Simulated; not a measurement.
# SF6 (Im-3m): from the cell to its phonons

Aim: the phonons of SF6 (Im-3m) at a cell relaxed beforehand at this level.

Method: DFT PBEsol, scalar-relativistic, plane waves, PAW.

### Step 1. Set-up

It takes space group Im-3m (No. 229, cubic). Conventional cell: a = 6.321 Å, b = 6.321 Å, c = 6.321 Å, α = 90.00°, β = 90.00°, γ = 90.00°. Nearest to S lie 6 F at 1.58 Å. F has 1 S at 1.58 Å nearest. Farther neighbours and most contacts between anions are not listed.

Structure file:

```cif
data_structure
_symmetry_space_group_name_H-M 'P 1'
_symmetry_Int_Tables_number 1
_cell_length_a 5.4741
_cell_length_b 5.4741
_cell_length_c 5.4741
_cell_angle_alpha 109.471
_cell_angle_beta 109.471
_cell_angle_gamma 109.471
_cell_volume 126.27
loop_
_atom_site_label
_atom_site_type_symbol
_atom_site_fract_x
_atom_site_fract_y
_atom_site_fract_z
_atom_site_occupancy
S1 S 0.00000 0.00000 0.00000 1
F2 F 0.74972 0.74972 0.00000 1
F3 F 0.25028 0.25028 0.00000 1
F4 F 0.00000 0.25028 0.25028 1
F5 F 0.00000 0.74972 0.74972 1
F6 F 0.74972 0.00000 0.74972 1
F7 F 0.25028 0.00000 0.25028 1
```

### Step 2. Zone-centre response

The cell comes from relaxations at this level that are not shown. The zone centre is the only wavevector solved here; it holds the modes that light can see, as far as symmetry allows. The response to a homogeneous field gives the Born charges and the dielectric tensor, and its change with displacement the Raman tensors.

File input.yaml:

```yaml
crystal:
  lattice:
    - [-3.1604623201, 3.1604623201, 3.1604623201]
    - [3.1604623201, -3.1604623201, 3.1604623201]
    - [3.1604623201, 3.1604623201, -3.1604623201]
  atoms:
    - { symbol: S, position: [0.0, 0.0, 0.0] }
    - { symbol: F, position: [0.7497239877, 0.7497239877, 0.0] }
    - { symbol: F, position: [0.2502760123, 0.2502760123, 0.0] }
    - { symbol: F, position: [0.0, 0.2502760123, 0.2502760123] }
    - { symbol: F, position: [0.0, 0.7497239877, 0.7497239877] }
    - { symbol: F, position: [0.7497239877, 0.0, 0.7497239877] }
    - { symbol: F, position: [0.2502760123, 0.0, 0.2502760123] }
kpoints:
  mp_grid: { grid: [4, 4, 4] }
hamiltonian:
  xc: pbesol
scf:
  occupations: { method: fixed }
output:
  eigenvalues: true
phonons:
  method: dfpt
  dielectric: true
  rigid_motions: translations
  raman: true
```

Launch:

```bash
$ dft run input.yaml --threads 4 --pin off --max-ram 7168MiB --backend cpu --events-out ev --progress --plain --runs-dir out
```

Numbers of over 12 decimals in the logs are rounded to 6 here.

The program printed:

```text
Engine: dft, x86_64-unknown-linux-gnu
Pseudopotentials: kind: paw
Pseudopotential: S, paw, valence charge 6, recommended cutoff 420 eV (normal), S.paw
Pseudopotential: F, paw, valence charge 7, recommended cutoff 420 eV (normal), F.paw
Functional definition: PBEsol
  exchange = pbesol_x
  correlation = pbesol_c
Crystal: 7 atoms, lattice volume = 126.273 Å³
Basis set: ecut = 420 eV, 2491 PW (Γ), exchange–correlation on 80×80×80 points (8 copies of the dense FFT grid, shifted against one another)
Bands: 31, of which v1, the nominal top of the filled ones, is band 24 counted from 1 (23 counted from 0)
Symmetry: 48 space group operations
k-points: 24 of 64 (irreducible under 2 space group operations, time reversal used)
Non-local potential: S, projectors of the file, l = 0: 2, l = 1: 2, l = 2: 2
Non-local potential: F, projectors of the file, l = 0: 2, l = 1: 2, l = 2: 1
PAW form: soft (Blöchl's): semilocal exchange-correlation on the pseudo side does not see the compensation charge
PAW frozen core: S, regenerated for the run's functional, and the local potential with it (the file was generated under x = pbe(κ = 0.804, μ = 0.219515), c = pbe(β = 0.066725))
PAW frozen core: F, regenerated for the run's functional, and the local potential with it (the file was generated under x = pbe(κ = 0.804, μ = 0.219515), c = pbe(β = 0.066725))
PAW one-centre angular grid: S, 110 points (default); XC on 64 Gauss nodes
PAW one-centre angular grid: F, 110 points (default); XC on 64 Gauss nodes
Initial density: superposition of atomic densities (neutral atoms: chi_scale 0, normalization atom), corrected by the library's trained network
Initial wavefunctions: pseudopotential atomic-orbital guess
Functional: x = pbesol(κ = 0.804, μ = 0.123457), c = pbesol(β = 0.046)
SCF iter   1: F=—  HF=-5683.877121 eV  |F-HF|=—  |Δ(HF+E_count)|=         —  Δρ=1.10e-2  dr2=6.56e-2  ethr=1.77e-3  ⟨swp⟩=4.3  Hψ=3308  notcnv=0  defer=117
preconditioner: auto → Resta (q_TF=auto, 2.322 Å⁻¹)  ε∞=2.4  [insulator: Δε(μ)=6.423 eV  Ē_g=19.019 eV  n_scr=18 (ndim 8)  ℏωp=22.9 eV  f_vac=0.460  ε∞_Penn≈2.4]
SCF iter   2: F=—  HF=-5683.863133 eV  |F-HF|=—  |Δ(HF+E_count)|=   1.40e-2  Δρ=2.88e-3  dr2=4.61e-3  ethr=1.37e-4  ⟨swp⟩=2.2  Hψ=1369  notcnv=0  defer=116
SCF iter   3: F=—  HF=-5683.864574 eV  |F-HF|=—  |Δ(HF+E_count)|=   1.44e-3  Δρ=1.44e-3  dr2=8.23e-4  ethr=9.60e-6  ⟨swp⟩=2.2  Hψ=1115  notcnv=0  defer=118
SCF iter   4: F=—  HF=-5683.864900 eV  |F-HF|=—  |Δ(HF+E_count)|=   3.27e-4  Δρ=1.87e-4  dr2=2.89e-5  ethr=1.71e-6  ⟨swp⟩=2.8  Hψ=1309  notcnv=0  defer=116
SCF iter   5: F=—  HF=-5683.864916 eV  |F-HF|=—  |Δ(HF+E_count)|=   1.58e-5  Δρ=3.91e-5  dr2=1.81e-6  ethr=6.03e-8  ⟨swp⟩=2.2  Hψ=1179  notcnv=0  defer=108
SCF iter   6: F=—  HF=-5683.864916 eV  |F-HF|=—  |Δ(HF+E_count)|=   6.76e-8  Δρ=4.57e-6  dr2=2.05e-8  ethr=3.76e-9  ⟨swp⟩=2.8  Hψ=1356  notcnv=0  defer=90
SCF iter   7: F=—  HF=-5683.864916 eV  |F-HF|=—  |Δ(HF+E_count)|=   3.42e-8  Δρ=9.68e-7  dr2=8.78e-10  ethr=4.27e-11  ⟨swp⟩=2.2  Hψ=1158  notcnv=0  defer=90
SCF iter   8: F=-5683.864916 eV  HF=-5683.864916 eV  |F-HF|=4.73e-11  |Δ(HF+E_count)|=   1.64e-9  Δρ=9.35e-8  dr2=1.14e-11  ethr=1.00e-12  ⟨swp⟩=12.5  Hψ=4990  notcnv=0
SCF 1 converged in 8 iterations: F = -5683.864916 eV  dr2 = 1.14e-11
  greatest PAW one-centre occupation: 0.936 electrons in one spin orbital (limit 2), on the F atom at site 2 (counted from 0), in its partial waves of l = 0
DFPT response loops at Γ: preconditioner auto → none (the input reference at scf.mixing.eps_inf says where Resta's filter doesn't serve); β = 0.50; Broyden in place of MSR1
── the response to a field inside a basis, on 4×4×4 k-points: an SCF that follows is theirs, and a resumed run solves both again ──
Bands: 25, of which v1, the nominal top of the filled ones, is band 24 counted from 1 (23 counted from 0)
k-points: 6 of 64
Initial density: handed on by an earlier stage of this run
Initial wavefunctions: pseudopotential atomic-orbital guess (no wavefunctions were taken with the density)
Eigensolver: Dense (6 Hₖ)
SCF iter   1: F=—  HF=-5683.838061 eV  |F-HF|=—  |Δ(HF+E_count)|=         —  Δρ=4.61e-4  dr2=5.77e-5  ethr=1.00e-1
preconditioner: auto → Resta (q_TF=auto, 2.322 Å⁻¹)  ε∞=3.4  [insulator: Δε(μ)=6.606 eV  Ē_g=14.738 eV  n_scr=18 (ndim 8)  ℏωp=22.9 eV  f_vac=0.460  ε∞_Penn≈3.4]
SCF iter   2: F=—  HF=-5683.838044 eV  |F-HF|=—  |Δ(HF+E_count)|=   1.67e-5  Δρ=1.60e-4  dr2=1.11e-5  ethr=1.20e-7
SCF iter   3: F=—  HF=-5683.838044 eV  |F-HF|=—  |Δ(HF+E_count)|=   1.73e-7  Δρ=6.32e-5  dr2=1.51e-6  ethr=2.32e-8
SCF iter   4: F=—  HF=-5683.838044 eV  |F-HF|=—  |Δ(HF+E_count)|=   1.85e-8  Δρ=8.38e-6  dr2=1.28e-7  ethr=3.15e-9
SCF iter   5: F=—  HF=-5683.838044 eV  |F-HF|=—  |Δ(HF+E_count)|=   2.58e-8  Δρ=2.26e-6  dr2=7.06e-9  ethr=2.66e-10
SCF iter   6: F=-5683.838044 eV  HF=-5683.838044 eV  |F-HF|=2.33e-10  |Δ(HF+E_count)|=   1.69e-9  Δρ=3.03e-7  dr2=9.10e-11  ethr=1.47e-11
SCF 1 converged in 6 iterations: F = -5683.838044 eV  dr2 = 9.10e-11
  greatest PAW one-centre occupation: 0.936 electrons in one spin orbital (limit 2), on the F atom at site 5 (counted from 0), in its partial waves of l = 0
DFPT response loops at Γ: mixed as the last ones told, above
DFPT response loops at Γ: mixed as the last ones told, above
DFPT response loops at Γ: mixed as the last ones told, above
SCF converged after 8 iterations
Free energy (F): -5683.864916 eV
Harris-Foulkes:  -5683.864916 eV  (|F-HF|=4.73e-11)
Internal energy: -5683.864916 eV  (E = F + TS)
E sigma→0 (E₀):  -5683.864916 eV
Fermi energy:    -3.906925 eV
--- Per-component energies (eV) ---
  E_band       = -560.582289
  E_kinetic    = 1354.377981
  E_local      = -5821.156244  (includes V_loc(G=0)·N_el)
  E_nonlocal   = 466.997691
  E_hartree    = 2266.551673
  E_xc         = -565.898721
  E_vxc        = -693.542274  (∫ρ·V_xc dr)
  E_paw        = -1746.123095  (= ΣΔE_a)
  E_vpaw       = -400.375215  (= ΣTr[D̂ρ^β])
  E_aug_tail   = 0.012359  (compensation charges beyond the density's cutoff)
  E_ewald      = -1638.943165
  E_core_change = 0.316605  (= ΣΔE_core)
  E_smearing   = -0.000000  (= −TS)
  E_closure    = -0.000000  (closes the sum)
  Σ components = -5683.864916   (vs F -5683.864916, Δ=0.00e0)
--- Band table (eV; the first three rows and the last of 24) ---
  k-point 0: bands = [... 20 lower, -5.0924, -3.9069, -3.9069, -3.9069, 2.5328, 6.1452, 8.0403, 8.0403, ... 3 higher]
  k-point 1: bands = [... 20 lower, -5.0470, -3.9342, -3.9238, -3.9231, 2.8380, 6.3828, 7.7392, 7.9006, ... 3 higher]
  k-point 2: bands = [... 20 lower, -4.9843, -3.9638, -3.9428, -3.9393, 3.1631, 6.7774, 7.4514, 7.7072, ... 3 higher]
  k-point 23: bands = [... 20 lower, -4.9665, -3.9305, -3.9305, -3.9305, 3.0094, 7.9911, 7.9911, 7.9911, ... 3 higher]
--- Phonons (Γ-DFPT): 3 representative perturbations + reference, on 24 of 64 k-points (Σ response iterations 12) ---
  k mesh reduced under 2 symmetry operations, with k and −k counted as one. Each operation leaves every solved perturbation unchanged. A smaller set is not considered because the run solves the response to a homogeneous field
  ASR residual: 7.807e-5 → 0.000e0 eV/Å²; symmetrization residual: 6.615e-6 eV/Å²
  ASR residual per site (eV/Å²): 1.55e-5 7.81e-5 7.81e-5 7.81e-5 7.81e-5 7.81e-5 7.81e-5
  Γ frequencies (cm⁻¹): -11.30 -11.30 -11.30 0.00 0.00 0.00 322.09 322.09 322.09 488.74 488.74 488.74 570.75 570.75 570.75 600.08 600.08 725.87 863.36 863.36 863.36
  ε∞ (high-frequency dielectric tensor):
        1.577929     0.000000     0.000000
       -0.000000     1.577929    -0.000000
       -0.000000    -0.000000     1.577929
  softest optical mode at Γ: -11.30 cm⁻¹; the repairs (sum rule, projections) moved no ω² at Γ by more than (1.76 cm⁻¹)²
  Born effective charges Z* (e; rows j = field, columns β = displacement):
    site 0:
         3.73797   -0.00000   -0.00000
         0.00000    3.73797   -0.00000
         0.00000   -0.00000    3.73797
    site 1:
        -0.41679    0.00000    0.00000
         0.00000   -0.41679   -0.00000
        -0.00000    0.00000   -1.03541
    site 2:
        -0.41679    0.00000    0.00000
         0.00000   -0.41679    0.00000
         0.00000   -0.00000   -1.03541
    site 3:
        -1.03541    0.00000   -0.00000
        -0.00000   -0.41679    0.00000
        -0.00000    0.00000   -0.41679
    site 4:
        -1.03541    0.00000    0.00000
        -0.00000   -0.41679    0.00000
         0.00000    0.00000   -0.41679
    site 5:
        -0.41679   -0.00000   -0.00000
        -0.00000   -1.03541   -0.00000
        -0.00000   -0.00000   -0.41679
    site 6:
        -0.41679    0.00000   -0.00000
         0.00000   -1.03541   -0.00000
         0.00000   -0.00000   -0.41679
  Z* charge neutrality: 2.387e-5 e pre-enforcement
  k-mesh period / interband length: 21.9 Å / 0.76 Å = 29.00 at k = (0.0000, 0.0000, 0.0000), direct gap 6.440 eV — 14 or more, which is no proof of convergence
  Raman tensors (in the event stream and the table raman_tensors.tsv): an entry may err by 6.8e-3 Å², one of the second-order susceptibility by 9.6e-21 pm/V (basis, points and sum rule); their sum over the sites missed zero by 1.333e-15 Å² ahead of its enforcement
  optical modes at Γ without the LO–TO term, one row a degenerate level:
      ω (cm⁻¹)  modes    IR ((D/Å)²/amu)  static Raman (Å⁴/amu)  depolarisation
        -11.30      3             0.0000                 0.0000               —
        322.09      3             0.0000                 0.0000               —
        488.74      3             0.0000                 6.4893           0.750
        570.75      3             2.4884                 0.0000               —
        600.08      2             0.0000                11.4382           0.750
        725.87      1             0.0000                46.2103           0.000
        863.36      3            38.0185                 0.0000               —
  optical modes at Γ + LO–TO along q̂ = [1.0000, 0.0000, 0.0000]:
      ω (cm⁻¹)  modes    IR ((D/Å)²/amu)  static Raman (Å⁴/amu)  depolarisation
        -11.30      3             0.0000                 0.0000               —
        322.09      3             0.0000                 0.0000               —
        488.74      3             0.0000                 6.4893           0.750
        570.75      2             1.6590                 0.0000               —
        576.58      1             0.4681                 0.0000               —
        600.08      2             0.0000                11.4382           0.750
        725.87      1             0.0000                46.2103           0.000
        863.36      2            25.3457                 0.0000               —
        939.81      1            13.0342                 0.0000               —
  optical modes at Γ + LO–TO along q̂ = [0.0000, 1.0000, 0.0000]:
      ω (cm⁻¹)  modes    IR ((D/Å)²/amu)  static Raman (Å⁴/amu)  depolarisation
        -11.30      3             0.0000                 0.0000               —
        322.09      3             0.0000                 0.0000               —
        488.74      3             0.0000                 6.4893           0.750
        570.75      2             1.6590                 0.0000               —
        576.58      1             0.4681                 0.0000               —
        600.08      2             0.0000                11.4382           0.750
        725.87      1             0.0000                46.2103           0.000
        863.36      2            25.3457                 0.0000               —
        939.81      1            13.0342                 0.0000               —
  optical modes at Γ + LO–TO along q̂ = [0.0000, 0.0000, 1.0000]:
      ω (cm⁻¹)  modes    IR ((D/Å)²/amu)  static Raman (Å⁴/amu)  depolarisation
        -11.30      3             0.0000                 0.0000               —
        322.09      3             0.0000                 0.0000               —
        488.74      3             0.0000                 6.4893           0.750
        570.75      2             1.6590                 0.0000               —
        576.58      1             0.4681                 0.0000               —
        600.08      2             0.0000                11.4382           0.750
        725.87      1             0.0000                46.2103           0.000
        863.36      2            25.3457                 0.0000               —
        939.81      1            13.0342                 0.0000               —
```

Run time: 57 s. Hardware: 4 threads of Intel Xeon Platinum 8488C (Sapphire Rapids), shared host; peak memory 1.5 GiB.

A gap read on the k-mesh alone can miss the band edges.

Numbers from this step:

* gap on the k-mesh: 6.440 eV
* volume per atom: 18.04 Å³
* sum-rule residual before enforcement: 7.81e-5 eV/Å²
* miss of the charge sum rule: 2.39e-5 e
* point group: m-3m
* highest optical mode at the zone centre (no LO-TO term): 863.4 cm⁻¹
* lowest optical zone-centre mode: -11.3 cm⁻¹
* mean high-frequency dielectric constant: 1.578
* largest Born charge (third of the trace): 3.738 e
* top of the zone-centre spectrum with the field: 939.8 cm⁻¹

Without the LO-TO term. Patterns of degenerate modes are one choice out of their space. The modes at Γ (shares of kinetic energy by element, %) (negative means imaginary):

```tsv
mode	frequency (cm⁻¹)	symmetry	S %	F %
1	-11.3	T1g	0	100
2	-11.3	T1g	0	100
3	-11.3	T1g	0	100
4	0.0	acoustic	22	78
5	0.0	acoustic	22	78
6	0.0	acoustic	22	78
7	322.1	T2u	0	100
8	322.1	T2u	0	100
9	322.1	T2u	0	100
10	488.7	T2g	0	100
11	488.7	T2g	0	100
12	488.7	T2g	0	100
13	570.8	T1u	16	84
14	570.8	T1u	16	84
15	570.8	T1u	16	84
16	600.1	Eg	0	100
17	600.1	Eg	0	100
18	725.9	A1g	0	100
19	863.4	T1u	62	38
20	863.4	T1u	62	38
21	863.4	T1u	62	38
```

Displacements in mode 8 (322.1 cm⁻¹), the largest set to 1:
```
S1   0.00  0.00  0.00
F2  -0.36 -1.00  0.00
F3  -0.36 -1.00  0.00
F4   0.00  1.00  0.63
F5   0.00  1.00  0.63
F6   0.36  0.00 -0.63
F7   0.36  0.00 -0.63
```

Displacements in mode 15 (570.8 cm⁻¹), the largest set to 1:
```
S1   0.00 -0.45  0.71
F2   0.00  0.51  1.00
F3   0.00  0.51  1.00
F4   0.00  0.51 -0.80
F5   0.00  0.51 -0.80
F6   0.00 -0.63 -0.80
F7   0.00 -0.63 -0.80
```

Optical modes at the zone centre, without and with the macroscopic field of the longitudinal modes; each column is sorted by frequency, so a row need not hold one and the same mode. Modes with and without the field, by row:

```tsv
rank among optical modes	no field (cm⁻¹)	q along (1, 0, 0) (cm⁻¹)
1	-11.3	-11.3
2	-11.3	-11.3
3	-11.3	-11.3
4	322.1	322.1
5	322.1	322.1
6	322.1	322.1
7	488.7	488.7
8	488.7	488.7
9	488.7	488.7
10	570.8	570.8
11	570.8	570.8
12	570.8	576.6
13	600.1	600.1
14	600.1	600.1
15	725.9	725.9
16	863.4	863.4
17	863.4	863.4
18	863.4	939.8
```

Born charge (rows field, columns displacement) (e), principal values of the symmetric part by kind of site:

```tsv
atom	atoms with these values	low	middle	high	mean
S1	1	3.74	3.74	3.74	3.74
F2	6	-1.04	-0.42	-0.42	-0.62
```

In full for F2:

```
-0.42  0.00  0.00
 0.00 -0.42  0.00
 0.00  0.00 -1.04
```

High-frequency dielectric tensor:

```
1.58 0.00 0.00
0.00 1.58 0.00
0.00 0.00 1.58
```

Transverse modes; imaginary modes are left out. Lines of the infrared spectrum (strongest = 100):

```tsv
position (cm⁻¹)	label	relative intensity
322	T2u	0.0
489	T2g	0.0
571	T1u	6.5
600	Eg	0.0
726	A1g	0.0
863	T1u	100
```

Activity x (w_L - w)^4 (n + 1)/w, 532 nm, 300 K; imaginary modes are left out; modes without the macroscopic field alone. Lines of the Raman spectrum (strongest = 100):

```tsv
position (cm⁻¹)	label	relative intensity
322	T2u	0.0
489	T2g	24
571	T1u	0.0
600	Eg	32
726	A1g	100
863	T1u	0.0
```

Before it was imposed, the acoustic sum rule was missed by 7.8e-5 eV/Å² and the charge sum rule by 2.4e-5 e. Small misses are needed for a sound result but don't prove that mesh and cutoff are converged. The lowest optical mode is imaginary, 11.3i cm⁻¹, so the energy falls along it.

### Step 3. Isotope substitution

An isotope changes the mass and not the force constants, so no new electronic calculation is needed; the shifts show which modes move this element.

The same force constants with the mass of S changed from 32.060 to 33.968 u (phonopy, no LO-TO term). Both lists are sorted by frequency; levels can cross, so a row need not hold one and the same mode. Modes under 3 cm⁻¹ are left out. Isotope shifts, by row:

```tsv
q	rank	natural mass (cm⁻¹)	changed mass (cm⁻¹)
0 0 0	1	-11.3	-11.3
0 0 0	2	-11.3	-11.3
0 0 0	3	-11.3	-11.3
0 0 0	7	322.1	322.1
0 0 0	8	322.1	322.1
0 0 0	9	322.1	322.1
0 0 0	10	488.7	488.7
0 0 0	11	488.7	488.7
0 0 0	12	488.7	488.7
0 0 0	13	570.8	568
0 0 0	14	570.8	568
0 0 0	15	570.8	568
0 0 0	16	600.1	600.1
0 0 0	17	600.1	600.1
0 0 0	18	725.9	725.9
0 0 0	19	863.4	848.2
0 0 0	20	863.4	848.2
0 0 0	21	863.4	848.2
```

A mode of this element alone would shift by -2.85 %. The highest zone-centre frequency without the field goes from 863.4 to 848.2 cm⁻¹ (-1.8 %).

### Step 4. Summary of results

| Quantity | Value |
| --- | --- |
| space group (within 0.01 Å) | Im-3m |
| volume per atom | 18.0 Å³ |
| gap on the k-mesh | 6.44 eV |
| highest optical mode at the zone centre (no LO-TO term) | 863 cm⁻¹ |
| top of the zone-centre spectrum with the field | 940 cm⁻¹ |
| lowest optical zone-centre mode | -11.3 cm⁻¹ |
| mean high-frequency dielectric constant | 1.58 |
| largest Born charge (third of the trace) | 3.74 e |
| imaginary modes at Γ (the only wavevector solved) | yes |

In words: A zone-centre mode is imaginary (11.3i cm⁻¹), so this structure is not a minimum of the energy. Without the field, the optical modes at Γ span -11 to 863 cm⁻¹ (negative means imaginary). The dispersion is not part of this account. With the macroscopic field of the longitudinal modes the top of the zone-centre spectrum lies at 940 cm⁻¹, against 863 cm⁻¹ without it. Among the real modes, the strongest infrared line is at 863 cm⁻¹. Averaged over orientations, the strongest Raman line at 532 nm and 300 K is at 726 cm⁻¹. Molecules or layers are held here by dispersion, which a functional without a dispersion term lacks, so the volume and the soft modes are poorly fixed (LDA binds such crystals far too tightly, GGAs too loosely). These are harmonic frequencies at zero temperature: anharmonic shifts, linewidths and thermal expansion are left out.

[Logs are printed without paths, hosts, clocks, repeated set-up lines and the standing remarks that a program may print on its own settings, such as how far it seeks lower states.]

[Hosts, paths, dates, database ids (printed as entryN), source tags and the programs' standing remarks are cut or masked in the printed files.]
